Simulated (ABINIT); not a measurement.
# AlN (P6_3mc): a self-consistent loop beyond G0W0, cycle by cycle

Wanted: G0W0 and self-consistent gaps of AlN (P6_3mc), with the cost of the cycles.

Program: ABINIT 10.8.3. Level of theory: LDA and many-body steps on it, plane waves. Results are calculated unless marked as measured.

The database entry behind the starting cell differs from later determinations by our own check (inner coordinate u about 0.002 short), so it need not match the best structure at ambient conditions.

### 1. Set-up

Symmetry: P6_3mc, No. 186, hexagonal system. The conventional cell has a = 3.113 Å, b = 3.113 Å, c = 4.981 Å, α = 90.00°, β = 90.00°, γ = 120.00°. Nearest to Al lie 4 N at 1.89 Å. N has 4 Al at 1.89 Å nearest. Farther neighbours and most contacts between anions are not listed.

The cell and positions come from the Crystallography Open Database and are kept as given unless a step says otherwise.

### 2. Empty states on the mesh, 3×3×2 mesh, 94 bands

This step: ABINIT 10.8.3; DFT, LDA, plane waves, norm-conserving pseudopotentials.

The sums over transitions need many empty states on a uniform mesh; this step solves for them.

Contents of run.abi:

```
acell 3*1.0 Angstrom
rprim 
  3.113000000011 -0.000000000003 0.000000000000
  -1.556500000003 2.695937081992 0.000000000000
  0.000000000000 0.000000000000 4.981000000000
ntypat 2
znucl 13 7
natom 4
typat 1 1 2 2
xred 
  0.333333333333 0.666666666667 0.000000000000
  0.666666666667 0.333333333333 0.500000000000
  0.333333333333 0.666666666667 0.380000000000
  0.666666666667 0.333333333333 0.880000000000
pp_dirpath "pseudos"
pseudos "Al.upf, N.upf"
ecut 36
ngkpt 3 3 2
nshiftk 1
shiftk 0 0 0
kptopt 1
chksymbreak 0
irdden 1
istwfk *1
nband 94
prtvol 0
optdriver 6
gwr_task "HDIAGO"
paral_kgb 0
occopt 1
indata_prefix "in"
outdata_prefix "out"
tmpdata_prefix "tmp"
```

On the command line:

```console
$ OMP_NUM_THREADS=1 mpirun -n 4 abinit run.abi > log
```

Output:

```text
.Version 10.8.3 of ABINIT. v10.8.2 released Aug 2026.

 Symmetries : space group P6_3 m c (#186); Bravais hP (primitive hexag.)
[... echo of the input left out ...]
== DATASET  1 ==================================================================
-   mpi_nproc: 4, omp_nthreads: 1 (-1 if OMP is not activated)

--- !DatasetInfo
iteration_state: {dtset: 1, }
dimensions: {natom: 4, nkpt: 6, mband: 94, nsppol: 1, nspinor: 1, nspden: 1, mpw: 2934, }
cutoff_energies: {ecut:  36.0, pawecutdg:  -1.0, }
[...]
Direct band gap semiconductor
 Fundamental gap:     4.255 (eV)
   VBM:     5.659 (eV) at k: [ 0.0000E+00,  0.0000E+00,  0.0000E+00]
   CBM:     9.914 (eV) at k: [ 0.0000E+00,  0.0000E+00,  0.0000E+00]
 Direct gap:         4.255 (eV) at k: [ 0.0000E+00,  0.0000E+00,  0.0000E+00]

== END DATASET(S) ==============================================================
================================================================================

 -outvars: echo values of variables after computation  --------
           etotal      0.0000000000E+00
            nband          94
             nkpt           6
          spgroup         186
 [... the other variables as echoed above ...]

 Calculation completed.
```

Wall time 38 s (4 MPI ranks of Arm Neoverse V1, shared host); peak memory 2 GiB; 2.5 min of CPU time.

This step gave:

| Property | Result |
| --- | --- |
| gap | 4.255 eV |
| k of the valence top | 0, 0, 0 |
| k of the conduction bottom | 0, 0, 0 |
| least direct gap | 4.255 eV |
| k points computed | 6 |
| lowest point of the top converged band, above the valence top | 74.0852 eV |

On this mesh the gap is 4.255 eV.

The density comes from a self-consistent run that is not shown.

### 3. Screening, 3×3×2 mesh, 86 bands, screening to 166 eV

The RPA dielectric matrix is built and inverted for each q.

This step: RPA screening on LDA, plane waves, norm-conserving pseudopotentials.

Edit run.abi of step 2 so:

```diff
@@ -22,10 +22,11 @@
 chksymbreak 0
-irdden 1
 istwfk *1
-nband 94
-prtvol 0
-optdriver 6
-gwr_task "HDIAGO"
-paral_kgb 0
 occopt 1
+irdwfk 1
+optdriver 3
+nband 86
+ecuteps 6.1
+inclvkb 2
+awtr 1
+symchi 1
 indata_prefix "in"
```

Output:

```text
.Version 10.8.3 of ABINIT. v10.8.2 released Aug 2026.

 Symmetries : space group P6_3 m c (#186); Bravais hP (primitive hexag.)
[... echo of the input left out ...]
== DATASET  1 ==================================================================
-   mpi_nproc: 4, omp_nthreads: 1 (-1 if OMP is not activated)

--- !DatasetInfo
iteration_state: {dtset: 1, }
dimensions: {natom: 4, nkpt: 6, mband: 86, nsppol: 1, nspinor: 1, nspden: 1, mpw: 2934, }
cutoff_energies: {ecut:  36.0, pawecutdg:  -1.0, }
electrons: {nelect:   1.60000000E+01, charge:   0.00000000E+00, occopt:   1.00000000E+00, tsmear:   1.00000000E-02, }

 SCREENING: Calculation of the susceptibility and dielectric matrices

 Based on a program developped by R.W. Godby, V. Olevano, G. Onida, and L. Reining.
 Incorporated in ABINIT by V. Olevano, G.-M. Rignanese, and M. Torrent.
.Using double precision arithmetic ; gwpc =  8

[... cell and pseudopotentials left out ...]
--------------------------------------------------------------------------------

 ==== K-mesh for the wavefunctions ====
 Number of points in the irreducible wedge :     6
[... list of points left out ...]
 Together with 12 symmetry operations and time-reversal symmetry
 yields    18 points in the full Brillouin Zone.

 ==== Q-mesh for the screening function ====
 Number of points in the irreducible wedge :     6
[... list of points left out ...]
 Together with 12 symmetry operations and time-reversal symmetry
 yields    18 points in the full Brillouin Zone.

 setmesh: FFT mesh size selected  =    20x   20x   36
          total number of points  =        14400

 vcoul_init : cutoff-mode = AUXILIARY_FUNCTION
 q-points for optical limit:   1
     1)      0.000010    0.000020    0.000030

- screening: taking advantage of time-reversal symmetry
- Maximum band index for partially occupied states nbvw = 8
- Remaining bands to be divided among processors   nbcw = 78
- Number of bands treated by each node ~19

 Number of electrons calculated from density =   16.0000; Expected =   16.0000
 average of density, n =  0.056718
 r_s =    1.6146
 omega_plasma =   22.9728 [eV]

 calculating chi0 at frequencies [eV] :
  1    0.000000E+00    0.000000E+00
  2    0.000000E+00    2.297283E+01

--------------------------------------------------------------------------------
  q-point number  1        q = ( 0.000000, 0.000000, 0.000000) [r.l.u.]
--------------------------------------------------------------------------------
[... chi0 elements left out ...]
 For q-point:  0.000010 0.000020 0.000030
  dielectric constant =   4.9847
  dielectric constant without local fields =   5.4721

  Average fulfillment of the sum rule on Im[epsilon] for q-point    1 :     76.17  [%]
[... wings left out ...]
  q-point number  2        q = ( 0.333333, 0.000000, 0.000000) [r.l.u.]
--------------------------------------------------------------------------------
[... chi0 elements left out ...]
  Average fulfillment of the sum rule on Im[epsilon] for q-point    2 :     81.13  [%]

 [... 4 further q-points ...]
```

Run time: 6.4 s. Hardware: 4 MPI ranks; peak memory 0.47 GiB; 25 s of CPU time.

This step gave:

* ε∞ with local fields, on this mesh, along the program's q direction: 4.985
* the same without local fields: 5.472
* plasma frequency: 22.97 eV
* plane waves in the screening matrix: 197

Local fields lower ε∞ by 9 %. On a Γ-centred mesh this coarse the value itself is usually too large, while a short band sum pulls it down.

### 4. G0W0

The self-energy is evaluated for the states that the input lists, and the levels follow from it, in one-shot runs by the linearised quasiparticle equation.

This step: G0W0 on LDA, plane waves, norm-conserving pseudopotentials.

Edit run.abi of step 3 so:

```diff
@@ -25,8 +25,17 @@
 irdwfk 1
-optdriver 3
+optdriver 4
 nband 86
+gwcalctyp 0
+ecutsigx 36
+symsigma 1
+nkptgw 2
+kptgw 
+  0.0000000000 0.0000000000 0.0000000000
+  0.0000000000 0.0000000000 0.5000000000
+bdgw 
+  6 10
+  5 10
 ecuteps 6.1
-inclvkb 2
-awtr 1
-symchi 1
+irdscr 1
+ppmodel 1
 indata_prefix "in"
```

Output:

```text
.Version 10.8.3 of ABINIT. v10.8.2 released Aug 2026.

 Symmetries : space group P6_3 m c (#186); Bravais hP (primitive hexag.)
[... echo of the input left out ...]
== DATASET  1 ==================================================================
-   mpi_nproc: 4, omp_nthreads: 1 (-1 if OMP is not activated)

--- !DatasetInfo
iteration_state: {dtset: 1, }
dimensions: {natom: 4, nkpt: 6, mband: 86, nsppol: 1, nspinor: 1, nspden: 1, mpw: 2934, }
cutoff_energies: {ecut:  36.0, pawecutdg:  -1.0, }
electrons: {nelect:   1.60000000E+01, charge:   0.00000000E+00, occopt:   1.00000000E+00, tsmear:   1.00000000E-02, }

 SIGMA: Calculation of the GW corrections

 Based on a program developped by R.W. Godby, V. Olevano, G. Onida, and L. Reining.
 Incorporated in ABINIT by V. Olevano, G.-M. Rignanese, and M. Torrent.
.Using double precision arithmetic ; gwpc =  8

[... cell and pseudopotentials left out ...]
--------------------------------------------------------------------------------

 ==== K-mesh for the wavefunctions ====
 Number of points in the irreducible wedge :     6
[... list of points left out ...]
 Together with 12 symmetry operations and time-reversal symmetry
 yields    18 points in the full Brillouin Zone.

 ==== Q-mesh for screening function ====
 Number of points in the irreducible wedge :     6
[... list of points left out ...]
 Together with 12 symmetry operations and time-reversal symmetry
 yields    18 points in the full Brillouin Zone.

 vcoul_init : cutoff-mode = AUXILIARY_FUNCTION
 q-points for optical limit:   1
     1)      0.000010    0.000020    0.000030
 setmesh: FFT mesh size selected  =    27x   27x   54
          total number of points  =        39366

 Number of electrons calculated from density =   16.0000; Expected =   16.0000
 average of density, n =  0.056718
 r_s =    1.6146
 omega_plasma =   22.9728 [eV]

 === KS Band Gaps ===
  >>>> For spin  1
   Minimum direct gap =   4.2550 [eV], located at k-point      :   0.0000  0.0000  0.0000
   Fundamental gap    =   4.2550 [eV], Top of valence bands at :   0.0000  0.0000  0.0000
                                       Bottom of conduction at :   0.0000  0.0000  0.0000
 SIGMA fundamental parameters:
 PLASMON POLE MODEL  1
 number of plane-waves for SigmaX                 2863
 number of plane-waves for SigmaC and W            197
 number of plane-waves for wavefunctions          2863
 number of bands                                    86
 number of independent spin polarizations            1
 number of spinorial components                      1
 number of k-points in IBZ                           6
 number of q-points in IBZ                           6
 number of symmetry operations                      12
 number of k-points in BZ                           18
 number of q-points in BZ                           18
 number of frequencies for dSigma/dE                 9
 frequency step for dSigma/dE [eV]                0.25
 number of omega for Sigma on real axis              0
 max omega for Sigma on real axis  [eV]           0.00
 zcut for avoiding poles [eV]                     0.10

 EPSILON^-1 parameters (SCR file):
 dimension of the eps^-1 matrix on file            197
 dimension of the eps^-1 matrix used               197
 number of plane-waves for wavefunctions          2863
 number of bands                                    86
 number of q-points in IBZ                           6
 number of frequencies                               2
 number of real frequencies                          1
 number of imag frequencies                          1

 matrix elements of self-energy operator (all in [eV])

 Perturbative Calculation

--- !SelfEnergy_ee
iteration_state: {dtset: 1, }
kpoint     : [   0.000,    0.000,    0.000, ]
spin       : 1
KS_gap     :    4.255
QP_gap     :    5.654
Delta_QP_KS:    1.399
data: !SigmaeeData |
     Band     E0 <VxcDFT>   SigX SigC(E0)      Z dSigC/dE  Sig(E)    E-E0       E
        6   5.481 -16.826 -20.889   3.404   0.789  -0.267 -17.346  -0.520   4.961
        7   5.481 -16.826 -20.889   3.404   0.789  -0.267 -17.346  -0.520   4.961
        8   5.659 -16.916 -20.711   3.228   0.790  -0.265 -17.364  -0.448   5.211
        9   9.914 -12.734  -7.790  -3.778   0.816  -0.225 -11.783   0.951  10.865
       10  12.222 -11.070  -5.601  -4.239   0.826  -0.211 -10.055   1.015  13.237

--- !SelfEnergy_ee
iteration_state: {dtset: 1, }
kpoint     : [   0.000,    0.000,    0.500, ]
spin       : 1
KS_gap     :    6.945
QP_gap     :    8.637
Delta_QP_KS:    1.693
data: !SigmaeeData |
     Band     E0 <VxcDFT>   SigX SigC(E0)      Z dSigC/dE  Sig(E)    E-E0       E
        5   5.142 -16.572 -20.769   3.462   0.789  -0.268 -17.152  -0.580   4.562
        6   5.142 -16.572 -20.769   3.462   0.789  -0.268 -17.152  -0.580   4.562
        7   5.142 -16.572 -20.769   3.462   0.789  -0.268 -17.152  -0.580   4.562
        8   5.142 -16.572 -20.769   3.462   0.789  -0.268 -17.152  -0.580   4.562
        9  12.087 -12.932  -7.495  -4.067   0.812  -0.232 -11.819   1.113  13.200
       10  12.087 -12.932  -7.495  -4.067   0.812  -0.232 -11.819   1.113  13.200

== END DATASET(S) ==============================================================
================================================================================

 -outvars: echo values of variables after computation  --------
           etotal      0.0000000000E+00
            nband          86
             nkpt           6
          spgroup         186
 [... the other variables as echoed above ...]

 Calculation completed.
```

Wall time 5.2 s (4 MPI ranks); peak memory 0.41 GiB.

Numbers from this step:

* G0W0 gap on the points computed: 5.654 eV
* starting gap on the mesh: 4.255 eV
* k of the valence top: 0, 0, 0
* k of the conduction bottom: 0, 0, 0
* Z at the valence top: 0.79
* Z at the conduction bottom: 0.816
* least direct G0W0 gap on the computed points: 5.654 eV

The gap on the mesh goes from 4.26 eV to 5.65 eV, a correction of +1.40 eV.

### 5. QSGW, cycle 1

This step: QSGW on LDA, plane waves, norm-conserving pseudopotentials.

Edit run.abi of step 4 so:

```diff
@@ -27,12 +27,20 @@
 nband 86
-gwcalctyp 0
+gwcalctyp 28
 ecutsigx 36
-symsigma 1
-nkptgw 2
+symsigma 0
+nkptgw 6
 kptgw 
   0.0000000000 0.0000000000 0.0000000000
+  0.3333333333 0.0000000000 0.0000000000
+  0.3333333333 0.3333333333 0.0000000000
   0.0000000000 0.0000000000 0.5000000000
+  0.3333333333 0.0000000000 0.5000000000
+  0.3333333333 0.3333333333 0.5000000000
 bdgw 
-  6 10
-  5 10
+  1 22
+  1 22
+  1 22
+  1 22
+  1 22
+  1 22
 ecuteps 6.1
@@ -40,2 +48,3 @@
 ppmodel 1
+rhoqpmix 0.3
 indata_prefix "in"
```

Output:

```text
.Version 10.8.3 of ABINIT. v10.8.2 released Aug 2026.

 Symmetries : space group P6_3 m c (#186); Bravais hP (primitive hexag.)
[... echo of the input left out ...]
== DATASET  1 ==================================================================
-   mpi_nproc: 4, omp_nthreads: 1 (-1 if OMP is not activated)

--- !DatasetInfo
iteration_state: {dtset: 1, }
dimensions: {natom: 4, nkpt: 6, mband: 86, nsppol: 1, nspinor: 1, nspden: 1, mpw: 2934, }
cutoff_energies: {ecut:  36.0, pawecutdg:  -1.0, }
electrons: {nelect:   1.60000000E+01, charge:   0.00000000E+00, occopt:   1.00000000E+00, tsmear:   1.00000000E-02, }

 SIGMA: Calculation of the GW corrections

 Based on a program developped by R.W. Godby, V. Olevano, G. Onida, and L. Reining.
 Incorporated in ABINIT by V. Olevano, G.-M. Rignanese, and M. Torrent.
.Using double precision arithmetic ; gwpc =  8

[... cell and pseudopotentials left out ...]
--------------------------------------------------------------------------------

 ==== K-mesh for the wavefunctions ====
 Number of points in the irreducible wedge :     6
[... list of points left out ...]
 Together with 12 symmetry operations and time-reversal symmetry
 yields    18 points in the full Brillouin Zone.

 ==== Q-mesh for screening function ====
 Number of points in the irreducible wedge :     6
[... list of points left out ...]
 Together with 12 symmetry operations and time-reversal symmetry
 yields    18 points in the full Brillouin Zone.

 vcoul_init : cutoff-mode = AUXILIARY_FUNCTION
 q-points for optical limit:   1
     1)      0.000010    0.000020    0.000030
 setmesh: FFT mesh size selected  =    27x   27x   54
          total number of points  =        39366

 Number of electrons calculated from density =   16.0000; Expected =   16.0000
[...]
data: !SigmaeeData |
     Band     E_DFT   <VxcDFT>   E(N-1)  <Hhartree>   SigX  SigC[E(N-1)]    Z     dSigC/dE  Sig[E(N)]  DeltaE  E(N)_pert E(N)_diago
[...]
--- !SelfEnergy_ee
iteration_state: {dtset: 1, }
kpoint     : [   0.333,    0.333,    0.500, ]
spin       : 1
KS_gap     :    8.117
QP_gap     :   10.262
Delta_QP_KS:    2.145
data: !SigmaeeData |
     Band     E_DFT   <VxcDFT>   E(N-1)  <Hhartree>   SigX  SigC[E(N-1)]    Z     dSigC/dE  Sig[E(N)]  DeltaE  E(N)_pert E(N)_diago
[...]
21    28.662   -11.868    28.662    40.530    -3.718    -6.802     1.000     0.000   -10.520     1.347    30.009    30.011
       22    28.662   -11.868    28.662    40.530    -3.718    -6.816     1.000     0.000   -10.533     1.334    29.996    30.026

 New Fermi energy :        2.971124E-01 Ha ,    8.084841E+00 eV
 New Exchange energy :    -6.180664E+00 Ha ,   -1.681844E+02 eV

 === QP Band Gaps ===
  >>>> For spin  1
   Minimum direct gap =   5.9882 [eV], located at k-point      :   0.0000  0.0000  0.0000
   Fundamental gap    =   5.9882 [eV], Top of valence bands at :   0.0000  0.0000  0.0000
                                       Bottom of conduction at :   0.0000  0.0000  0.0000

 writing QP data on file : out_QPS

 Convergence of QP corrections
 >>>>> For spin  1 <<<<<
.  kptgw no:  1; Maximum DeltaE = (   1.898   0.000) for band index: 11
.  kptgw no:  2; Maximum DeltaE = (   1.704   0.001) for band index: 12
.  kptgw no:  3; Maximum DeltaE = (   1.765  -0.001) for band index: 13
.  kptgw no:  4; Maximum DeltaE = (  -1.714   0.112) for band index:  1
.  kptgw no:  5; Maximum DeltaE = (   1.765  -0.001) for band index: 14
.  kptgw no:  6; Maximum DeltaE = (   1.928   0.001) for band index: 14

== END DATASET(S) ==============================================================
================================================================================

 -outvars: echo values of variables after computation  --------
           etotal      0.0000000000E+00
            nband          86
             nkpt           6
          spgroup         186
 [... the other variables as echoed above ...]

 Calculation completed.
```

Wall time 42 s (4 MPI ranks); peak memory 0.79 GiB.

This step gave:

```yaml
quasiparticle_gap_on_the_mesh: 5.988 eV
gap_of_the_density_functional_on_the_mesh: 4.255 eV
k_of_the_valence_top: 0, 0, 0
k_of_the_conduction_bottom: 0, 0, 0
z_at_the_valence_top: 1
z_at_the_conduction_bottom: 1
least_direct_quasiparticle_gap_on_the_computed_points: 5.988 eV
```

Against G0W0 in ABINIT (3×3×2 mesh, 86 bands, screening to 166 eV, Godby-Needs plasmon pole), the gap moves by +0.334 eV.

(Part 1 of 3 ends here.)

[Paths, hosts, dates, memory and timing lines, banners, echoed tables and standing remarks are left out of the program output.]

[Logs are printed without paths, hosts, clocks, repeated set-up lines and the standing remarks that a program may print on its own settings, such as how far it seeks lower states.]

[Runs of the session that timed out or met a known fault of the program may be left out.]

[Hosts, paths, dates, database ids (printed as entryN), source tags and the programs' standing remarks are cut or masked in the printed files.]

[G0W0 gaps are taken among the corrected bands and points alone; a level outside them can change the order at an edge.]

[Where the unnamed code stands beside ABINIT at settings called matched, ABINIT's density can come from a denser mesh and the files from another edition; pairs whose starting gaps differed by over 0.03 eV were left out, so agreement reads better than it is.]
